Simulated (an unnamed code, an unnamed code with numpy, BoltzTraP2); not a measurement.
**Ga2AsP: deformation potentials from strained cells**

Aim: how do the band edges of Ga2AsP move and split under small strains? The cell was relaxed beforehand at this level; its volume lies 0.5 % under that of the starting entry.

Calculated with the unnamed code; DFT PBEsol, scalar-relativistic, plane waves, PAW.

This is a report of a sequence of runs, with most program output left out.

**1. The starting structure**

It takes space group R3m (No. 160, trigonal). Conventional cell: a = 3.922 Å, b = 3.922 Å, c = 19.224 Å, α = 90.00°, β = 90.00°, γ = 120.00°. Nearest to Ga lie 3 P at 2.39 Å and 1 As at 2.45 Å. Nearest to Ga lie 1 P at 2.36 Å and 3 As at 2.42 Å. Nearest to P lie 4 Ga at 2.36 to 2.39 Å. As has 4 Ga at 2.42 to 2.45 Å nearest. Farther neighbours are not listed.

**2. Tight relaxation**

The runs that follow take small differences, which need a base closer to rest than an ordinary relaxation gives.

The input, input.yaml:

```yaml
crystal:
  lattice:
    - [1.9611088833, 1.1322465752, 6.4080537912]
    - [-1.9611088833, 1.1322465752, 6.4080537912]
    - [0.0, -2.2644936498, 6.408053703]
  atoms:
    - { symbol: Ga, position: [0.0024982906, 0.0024982906, 0.0024982906] }
    - { symbol: Ga, position: [0.4974280254, 0.4974280254, 0.4974280254] }
    - { symbol: P, position: [0.3748859362, 0.3748859362, 0.3748859362] }
    - { symbol: As, position: [0.8751877478, 0.8751877478, 0.8751877478] }
kpoints:
  mp_grid: { grid: [9, 9, 9] }
hamiltonian:
  xc: pbesol
scf:
  occupations: { method: fixed }
output:
  forces: true
  stress: true
  eigenvalues: true
relax:
  adjacent_minimum: "off"
  f_tol: 0.001
  max_steps: 60
  cell: { stress_tol: 0.01 }
```

On the command line:

```
dft run input.yaml --threads 2 --pin off --max-ram 5120MiB --backend cpu --events-out ev --progress --plain --runs-dir out
```

It took 21 s on 2 threads of Intel Xeon Platinum 8488C (Sapphire Rapids), shared host; peak memory 0.55 GiB.

Little changed from the start: no atom moved by 0.005 Å and no cell edge by 0.1 %.

This step gave:

```
free energy                         : -13040.8771 eV
pressure                            : 9.75e-4 GPa
energy per atom                     : -3260.2193 eV
volume per atom                     : 21.34 Å³
VBM k                               : 0, 0, 0
CBM k                               : 0, 0, 0
gap on the ground-state mesh        : 0.9554 eV
direct gap on the ground-state mesh : 0.9554 eV
```

**3. Effective masses**

Central differences along 13 directions give the curvature at each extremum. Two step lengths are used, which the caption names.

The input, input.yaml:

```yaml
crystal:
  lattice:
    - [1.961064327, 1.1322208506, 6.4085722417]
    - [-1.961064327, 1.1322208506, 6.4085722417]
    - [0.0, -2.2644422006, 6.4085721535]
  atoms:
    - { symbol: Ga, position: [0.002495738, 0.002495738, 0.002495738] }
    - { symbol: Ga, position: [0.4974230338, 0.4974230338, 0.4974230338] }
    - { symbol: P, position: [0.3748854151, 0.3748854151, 0.3748854151] }
    - { symbol: As, position: [0.8751958131, 0.8751958131, 0.8751958131] }
kpoints:
  mp_grid: { grid: [9, 9, 9] }
hamiltonian:
  xc: pbesol
scf:
  occupations: { method: gaussian, width: 0.01 }
  n_extra_bands: 10
output:
  eigenvalues: true
  eigenstates:
    kpoints:
      - [0.0, 0.0, 0.0]
      - [0.002496905, -0.002496905, 0.0]
      - [0.001441588, 0.001441588, -0.002883177]
      - [0.008159648, 0.008159648, 0.008159647]
      - [0.002784935, -0.000746221, -0.002038714]
      - [0.000746221, -0.002784935, 0.002038714]
      - [0.00753532, 0.004004164, 0.005769742]
      - [-0.004004164, -0.00753532, -0.005769742]
      [... 151 more points cut here ...]
checkpoint:
  read: start.run
  write: ck
  compress: false
  write_wavefunctions: false
  write_every: 100000
```

It took 16 s on 2 threads; peak memory 0.55 GiB.

This step gave:

- gap: 0.9554 eV
- least direct gap at the extrema: 0.9554 eV

Principal masses from central differences at 0.008 and 0.03 1/Å; none where several bands meet, where no mass tensor could be fitted or where the gap at the point is too small for a parabola. Band extrema:

| band | point | k1 | k2 | k3 | valleys in the zone | degeneracy | E - E_VBM (eV) | direct gap there (eV) | m1 (m_e) | m2 (m_e) | m3 (m_e) | DOS mass of one valley (m_e) | conductivity mass (m_e) | non-parabolicity (1/eV) |
| --- | --- | --- | --- | --- | --- | --- | --- | --- | --- | --- | --- | --- | --- | --- |
| conduction | Γ | 0 | 0 | 0 | 1 | 1 | 0.9554 | 0.9554 | 0.0753 | 0.0753 | 0.0878 | 0.0793 | 0.0791 | 1.8 |
| conduction | F | 0 | -0.5 | -0.5 | 3 | 1 | 1.114 | 2.306 | 0.121 | 0.125 | 1.26 | 0.268 | 0.177 | - |
| valence | Γ | 0 | 0 | 0 | 1 | 2 | 0 | 0.9554 | - | - | - | - | - | - |

The refined gap is 0.955 eV, within a few meV of the value on the ground-state mesh.

**4. Strained cell: uniform, +0.5 %**

Uniform scaling of the cell gives the volume potentials and the stiffness against it.

The cell differs from the one that the last finished run ended in (a 6.797 → 6.831 Å, b 6.797 → 6.831 Å, c 6.797 → 6.831 Å).

The input, input.yaml:

```yaml
crystal:
  lattice:
    - [1.9708696486, 1.1378819549, 6.4406151029]
    - [-1.9708696486, 1.1378819549, 6.4406151029]
    - [0.0, -2.2757644116, 6.4406150143]
  atoms:
    - { symbol: Ga, position: [0.002495738, 0.002495738, 0.002495738] }
    - { symbol: Ga, position: [0.4974230338, 0.4974230338, 0.4974230338] }
    - { symbol: P, position: [0.3748854151, 0.3748854151, 0.3748854151] }
    - { symbol: As, position: [0.8751958131, 0.8751958131, 0.8751958131] }
kpoints:
  mp_grid: { grid: [6, 6, 6] }
hamiltonian:
  xc: pbesol
scf:
  occupations: { method: gaussian, width: 0.01 }
  n_extra_bands: 8
output:
  forces: true
  stress: true
  eigenvalues: true
  eigenstates:
    kpoints:
      - [0.0, 0.0, 0.0]
      - [0.0, 0.5, 0.5]
      - [0.5, 0.0, 0.5]
      - [0.5, 0.5, 0.0]
      - [0.0, 0.0, 0.0]
  write_potential: true
  volumetric_format: npy
relax:
  adjacent_minimum: "off"
  f_tol: 0.002
  max_steps: 30
```

Elapsed: 6.3 s, on 2 threads; peak memory 0.46 GiB.

No atom moved by 0.005 Å in the relaxation.

From the run's Fermi level; bands 1 to 23 are filled. Levels at the listed points:

```
 k1   k2   k3  band 21 (eV)  band 22 (eV)  band 23 (eV)  band 24 (eV)  band 25 (eV)  band 26 (eV)
  0    0    0       -0.5369       -0.4265       -0.4265        0.4265        0.7179         3.189
  0  0.5  0.5        -3.187        -1.634        -1.596        0.6506         0.929         1.171
0.5    0  0.5        -3.187        -1.634        -1.596        0.6506         0.929         1.171
0.5  0.5    0        -3.187        -1.634        -1.596        0.6506         0.929         1.171
  0    0    0       -0.5369       -0.4265       -0.4265        0.4265        0.7179         3.189
```

The pressure is -1.11 GPa.

**5. Strained cell: uniform, -0.5 %**

The same strain reversed: the difference of the two runs gives the linear term.

The cell differs from the one that the last finished run ended in (a 6.831 → 6.763 Å, b 6.831 → 6.763 Å, c 6.831 → 6.763 Å).

input.yaml, as its differences from that of step 4:

```diff
@@ -2,5 +2,5 @@
   lattice:
-    - [1.9708696486, 1.1378819549, 6.4406151029]
-    - [-1.9708696486, 1.1378819549, 6.4406151029]
-    - [0.0, -2.2757644116, 6.4406150143]
+    - [1.9512590053, 1.1265597464, 6.3765293805]
+    - [-1.9512590053, 1.1265597464, 6.3765293805]
+    - [0.0, -2.2531199896, 6.3765292927]
   atoms:
```

It took 8.5 s on 2 threads; peak memory 0.46 GiB; 17 s of CPU time.

No atom moved by 0.005 Å in the relaxation.

From the run's Fermi level; bands 1 to 23 are filled. Levels at the listed points:

```csv
k1,k2,k3,band 21 (eV),band 22 (eV),band 23 (eV),band 24 (eV),band 25 (eV),band 26 (eV)
0,0,0,-0.6396,-0.5241,-0.5241,0.5241,0.7351,3.08
0,0.5,0.5,-3.394,-1.781,-1.741,0.6221,0.7672,1.058
0.5,0,0.5,-3.394,-1.781,-1.741,0.6221,0.7672,1.058
0.5,0.5,0,-3.394,-1.781,-1.741,0.6221,0.7672,1.058
0,0,0,-0.6396,-0.5241,-0.5241,0.5241,0.7351,3.08
```

The pressure is 1.20 GPa.

**6. Strained cell: along x, +0.5 %**

A stretch along x gives the potentials and stresses for that axis.

input.yaml, as its differences from that of step 5:

```diff
@@ -2,5 +2,5 @@
   lattice:
-    - [1.9512590053, 1.1265597464, 6.3765293805]
-    - [-1.9512590053, 1.1265597464, 6.3765293805]
-    - [0.0, -2.2531199896, 6.3765292927]
+    - [1.9708696486, 1.1322208506, 6.4085722417]
+    - [-1.9708696486, 1.1322208506, 6.4085722417]
+    - [0.0, -2.2644422006, 6.4085721535]
   atoms:
```

The job ended after 21 s (2 threads; peak memory 0.52 GiB).

Hardly anything moved in the relaxation; the energy changed by under 0.2 meV an atom.

From the run's Fermi level; bands 1 to 23 are filled. Levels at the listed points:

```csv
k1,k2,k3,band 21 (eV),band 22 (eV),band 23 (eV),band 24 (eV),band 25 (eV),band 26 (eV)
0,0,0,-0.5622,-0.4883,-0.452,0.452,0.698,3.123
0,0.5,0.5,-3.253,-1.675,-1.634,0.6608,0.8773,1.139
0.5,0,0.5,-3.253,-1.675,-1.634,0.6608,0.8773,1.139
0.5,0.5,0,-3.241,-1.681,-1.679,0.6168,0.8499,1.123
0,0,0,-0.5622,-0.4883,-0.452,0.452,0.698,3.123
```

**7. Strained cell: along x, -0.5 %**

The opposite sign, so that central differences cancel the even orders.

input.yaml, as its differences from that of step 6:

```diff
@@ -2,4 +2,4 @@
   lattice:
-    - [1.9708696486, 1.1322208506, 6.4085722417]
-    - [-1.9708696486, 1.1322208506, 6.4085722417]
+    - [1.9512590053, 1.1322208506, 6.4085722417]
+    - [-1.9512590053, 1.1322208506, 6.4085722417]
     - [0.0, -2.2644422006, 6.4085721535]
```

It took 21 s on 2 threads; peak memory 0.52 GiB.

Hardly anything moved in the relaxation; the energy changed by under 0.2 meV an atom.

From the run's Fermi level; bands 1 to 23 are filled. Levels at the listed points:

```csv
k1,k2,k3,band 21 (eV),band 22 (eV),band 23 (eV),band 24 (eV),band 25 (eV),band 26 (eV)
0,0,0,-0.6366,-0.5206,-0.4825,0.4825,0.724,3.088
0,0.5,0.5,-3.348,-1.76,-1.723,0.5916,0.7973,1.068
0.5,0,0.5,-3.348,-1.76,-1.723,0.5916,0.7973,1.068
0.5,0.5,0,-3.325,-1.756,-1.678,0.6321,0.8182,1.095
0,0,0,-0.6366,-0.5206,-0.4825,0.4825,0.724,3.088
```

**8. Strained cell: along z, +0.5 %**

A stretch along z gives the potentials and stresses for that axis.

The cell differs from the one that the last finished run ended in (a 6.794 → 6.827 Å, b 6.794 → 6.827 Å, c 6.797 → 6.827 Å).

input.yaml, as its differences from that of step 7:

```diff
@@ -2,5 +2,5 @@
   lattice:
-    - [1.9512590053, 1.1322208506, 6.4085722417]
-    - [-1.9512590053, 1.1322208506, 6.4085722417]
-    - [0.0, -2.2644422006, 6.4085721535]
+    - [1.961064327, 1.1322208506, 6.4406151029]
+    - [-1.961064327, 1.1322208506, 6.4406151029]
+    - [0.0, -2.2644422006, 6.4406150143]
   atoms:
```

Elapsed: 9.9 s, on 2 threads; peak memory 0.46 GiB; 19 s of CPU time.

From the run's Fermi level; bands 1 to 23 are filled. Levels at the listed points:

```csv
k1,k2,k3,band 21 (eV),band 22 (eV),band 23 (eV),band 24 (eV),band 25 (eV),band 26 (eV)
0,0,0,-0.6101,-0.4567,-0.4567,0.4566,0.7446,3.158
0,0.5,0.5,-3.273,-1.714,-1.654,0.6114,0.8638,1.119
0.5,0,0.5,-3.273,-1.714,-1.654,0.6114,0.8638,1.119
0.5,0.5,0,-3.273,-1.714,-1.654,0.6114,0.8638,1.119
0,0,0,-0.6101,-0.4567,-0.4567,0.4566,0.7446,3.158
```

**9. Strained cell: along z, -0.5 %**

The cell differs from the one that the last finished run ended in (a 6.827 → 6.767 Å, b 6.827 → 6.767 Å, c 6.827 → 6.767 Å, α 33.4 → 33.7°, β 33.4 → 33.7°, γ 33.4 → 33.7°).

input.yaml, as its differences from that of step 8:

```diff
@@ -2,5 +2,5 @@
   lattice:
-    - [1.961064327, 1.1322208506, 6.4406151029]
-    - [-1.961064327, 1.1322208506, 6.4406151029]
-    - [0.0, -2.2644422006, 6.4406150143]
+    - [1.961064327, 1.1322208506, 6.3765293805]
+    - [-1.961064327, 1.1322208506, 6.3765293805]
+    - [0.0, -2.2644422006, 6.3765292927]
   atoms:
```

The job ended after 11 s (2 threads; peak memory 0.46 GiB).

From the run's Fermi level; bands 1 to 23 are filled. Levels at the listed points:

```csv
k1,k2,k3,band 21 (eV),band 22 (eV),band 23 (eV),band 24 (eV),band 25 (eV),band 26 (eV)
0,0,0,-0.5644,-0.4926,-0.4926,0.4925,0.7083,3.114
0,0.5,0.5,-3.29,-1.698,-1.681,0.6639,0.8294,1.117
0.5,0,0.5,-3.29,-1.698,-1.681,0.6639,0.8294,1.117
0.5,0.5,0,-3.29,-1.698,-1.681,0.6639,0.8294,1.117
0,0,0,-0.5644,-0.4926,-0.4926,0.4925,0.7083,3.114
```

**10. Deformation potentials**

Levels of different cells share no zero. Differences between bands need none; single edges are taken against a deep semicore band.

This step: DFT PBEsol, scalar-relativistic, plane waves, PAW (unnamed code with numpy post-processing).

Numbers from this step:

| Item | Value |
| --- | --- |
| modulus for uniform scaling (Voigt) | 76.8 GPa |
| conduction volume potential | -7.63 eV, from the deepest semicore band |
| valence volume potential | -1.124 eV, from the deepest semicore band |
| longitudinal constants | 149, 149, 158.4 GPa, along x, y and z of the run's Cartesian frame, ions relaxed |
| effective acoustic potentials | 7.27, 3.42 eV, electrons and holes, as the scattering model takes them: the volume part, with a shear part where a uniaxial potential or b and d were obtained; below cubic symmetry the r.m.s. over the strain directions that were run, each counted once |
| bulk modulus | 76.8 GPa |
| volume deformation potential of the gap | -6.506 eV, dE_gap/dlnV |
| pressure coefficient of the gap | 84.7 meV/GPa |

Central differences at +-0.005; hydro per unit volume strain; mean over a degenerate set; potential at the nuclei: smooth potential under a Gaussian of 0.2 Å, mean over atoms; neither reference gives absolute potentials. Deformation, by row:

| strain | band | point | kx (Å⁻¹) | ky (Å⁻¹) | kz (Å⁻¹) | dE/d(strain), from the electrostatic potential at the nuclei (eV) | the same from the deepest semicore band (eV) | lowest branch less the mean (eV) | highest branch less the mean (eV) |
| --- | --- | --- | --- | --- | --- | --- | --- | --- | --- |
| hydro | conduction | Γ | 0 | 0 | 0 | - | -7.63 | - | - |
| hydro | conduction | F | 0.801 | 0.462 | -0.327 | - | -3.424 | - | - |
| hydro | valence | Γ | 0 | 0 | 0 | - | -1.124 | 0 | 0 |
| xx | conduction | Γ | 0 | 0 | 0 | - | -8.734 | - | - |
| xx | conduction | F | 0.801 | 0.462 | -0.327 | - | 1.23 | - | - |
| xx | conduction | F | 0 | -0.925 | -0.327 | - | -7.226 | - | - |
| xx | valence | Γ | 0 | 0 | 0 | - | -2.549 | -3.724 | 3.724 |
| zz | conduction | Γ | 0 | 0 | 0 | - | -5.42 | - | - |
| zz | conduction | F | 0.801 | 0.462 | -0.327 | - | -7.086 | - | - |
| zz | valence | Γ | 0 | 0 | 0 | - | 1.757 | 0 | 0 |

One per cent more volume, by uniform scaling, moves the gap of 0.96 eV by -65 meV.

**11. Outcome**

* modulus for uniform scaling (Voigt): 76.8 GPa
* conduction volume potential: -7.63 eV, from the deepest semicore band
* valence volume potential: -1.124 eV, from the deepest semicore band
* longitudinal constants: 149, 149, 158.4 GPa, along x, y and z of the run's Cartesian frame, ions relaxed
* effective acoustic potentials: 7.27, 3.42 eV, electrons and holes, as the scattering model takes them: the volume part, with a shear part where a uniaxial potential or b and d were obtained; below cubic symmetry the r.m.s. over the strain directions that were run, each counted once
* bulk modulus: 76.8 GPa
* volume deformation potential of the gap: -6.506 eV, dE_gap/dlnV
* pressure coefficient of the gap: 84.7 meV/GPa

The gap changes by -6.51 eV per unit of uniform volume strain, and by 85 meV per GPa of hydrostatic pressure. Uniform shrinking of the cell opens the gap. Differences between bands need no reference. Shifts of a single edge depend on the reference, and the one used here is not absolute. Spin–orbit coupling is left out, which can shift and split bands of the heavier elements.

[Launcher and loader lines and one remark on files are left out of these logs.]

[Logs are printed without paths, hosts, clocks, repeated set-up lines and the standing remarks that a program may print on its own settings, such as how far it seeks lower states.]

[Hosts, paths, dates, database ids (printed as entryN), source tags and the programs' standing remarks are cut or masked in the printed files.]
